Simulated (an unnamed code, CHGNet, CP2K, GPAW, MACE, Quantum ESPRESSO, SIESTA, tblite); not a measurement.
## Finding the fault: CP2K, I-4 (COD entry) Al2CdS4, size series (56 atoms)

Program: CP2K 2026.2, a calculation on a cell of 16 Al, 8 Cd and 32 S, 22.8 Å³ an atom.

Input file input.inp:

```
&GLOBAL
  PROJECT cell
  RUN_TYPE ENERGY_FORCE
  PRINT_LEVEL LOW
&END GLOBAL
&FORCE_EVAL
  METHOD QS
  STRESS_TENSOR ANALYTICAL
  &DFT
    BASIS_SET_FILE_NAME BASIS_MOLOPT
    POTENTIAL_FILE_NAME GTH_POTENTIALS
    &MGRID
      CUTOFF 350
      REL_CUTOFF 50
    &END MGRID
    &QUICKSTEP
      EPS_DEFAULT 1.0E-12
    &END QS
    &SCF
      SCF_GUESS ATOMIC
      EPS_SCF 1.0E-06
      MAX_SCF 60
      ADDED_MOS 30
      &DIAGONALIZATION
        ALGORITHM STANDARD
      &END DIAGONALIZATION
      &SMEAR ON
        METHOD FERMI_DIRAC
        ELECTRONIC_TEMPERATURE [K] 580
      &END SMEAR
      &MIXING
        METHOD BROYDEN_MIXING
        ALPHA 0.15
        NBROYDEN 8
      &END MIXING
      &PRINT
        &RESTART OFF
        &END RESTART
      &END PRINT
    &END SCF
    &XC
      &XC_FUNCTIONAL PBE
      &END XC_FUNCTIONAL
    &END XC
    &PRINT
      &MULLIKEN ON
      &END MULLIKEN
      &LOWDIN ON
      &END LOWDIN
      &MO ON
        EIGENVALUES T
        OCCUPATION_NUMBERS T
        MO_INDEX_RANGE 157 180
        &EACH
          QS_SCF 0
        &END EACH
        ADD_LAST NUMERIC
      &END MO
    &END PRINT
  &END DFT
  &SUBSYS
    &CELL
      A 11.12800 0.00000 0.00000
      B 0.00000 11.12800 0.00000
      C 0.00000 0.00000 10.32000
    &END CELL
    &COORD
      SCALED
      Al 0.00872 0.25071 0.25284
      Al 0.24665 0.00040 0.74799
      Al 0.01160 0.00698 0.99187
      Al 0.24722 0.25554 0.48837
      Cd 0.25097 0.25335 0.99457
      Cd 0.99939 0.99452 0.50266
      S 0.13951 0.11662 0.12593
      S 0.38150 0.38727 0.12199
      S 0.12369 0.38496 0.86540
      S 0.36359 0.12634 0.86974
[... 42 atom lines left out ...]
      S 0.88075 0.85474 0.62214
      S 0.62473 0.63570 0.62062
      S 0.86511 0.61835 0.35976
      S 0.63138 0.87205 0.37138
    &END COORD
    &KIND Al
      BASIS_SET DZVP-MOLOPT-SR-GTH-q3
      POTENTIAL GTH-PBE-q3
    &END KIND
    &KIND Cd
      BASIS_SET DZVP-MOLOPT-SR-GTH-q12
      POTENTIAL GTH-PBE-q12
    &END KIND
    &KIND S
      BASIS_SET DZVP-MOLOPT-SR-GTH-q6
      POTENTIAL GTH-PBE-q6
    &END KIND
  &END SUBSYS
  &PRINT
    &FORCES ON
    &END FORCES
    &STRESS_TENSOR ON
    &END STRESS_TENSOR
  &END PRINT
&END FORCE_EVAL
```

The run is started by

```sh
$ OMP_NUM_THREADS=2 cp2k.psmp -i input.inp > output.txt
```

Log:

```text
Possible matches for unknown subsection
 QUICKSTEP
   keyword UKS in section %__ROOT__%FORCE_EVAL%DFT score:  104
   keyword MULTIP in section %__ROOT__%FORCE_EVAL%DFT score:  104
   keyword ROKS in section %__ROOT__%FORCE_EVAL%DFT score:  103
   enum MULLIKEN in section %__ROOT__%FORCE_EVAL%DFT for keyword PLUS_U_METHOD score:  103
   keyword SUBCELLS in section %__ROOT__%FORCE_EVAL%DFT score:  103
 *   ___                                                                       *
 *  /   \                                                                      *
 * [ABORT]                                                                     *
 *  \___/               unknown subsection QUICKSTEP of section DFT            *
 *    |                                                                        *
 *  O/|                                                                        *
 * /| |                                                                        *
```

The job ended after 0.7 s (2 threads of Arm Neoverse V2, shared host; peak memory 0.14 GiB).

Banners, paths, timers and routine set-up lines are dropped from the logs unmarked, and long logs keep their key lines alone; longer cuts are marked.

Q: Find the fault and mend it.

A misspelt keyword: &QS written as &QUICKSTEP. Mend: write &QS in place of &QUICKSTEP.

The program stopped at the start.

[Also dropped from logs without a mark: logging warnings of Python, and SIESTA's first energy breakdown and zero terms.]

[Logs are printed without paths, hosts, clocks, repeated set-up lines and the standing remarks that a program may print on its own settings, such as how far it seeks lower states.]

[Hosts, paths, dates, database ids (printed as entryN), source tags and the programs' standing remarks are cut or masked in the printed files.]

[This study's Quantum ESPRESSO runs used version 7.5.]
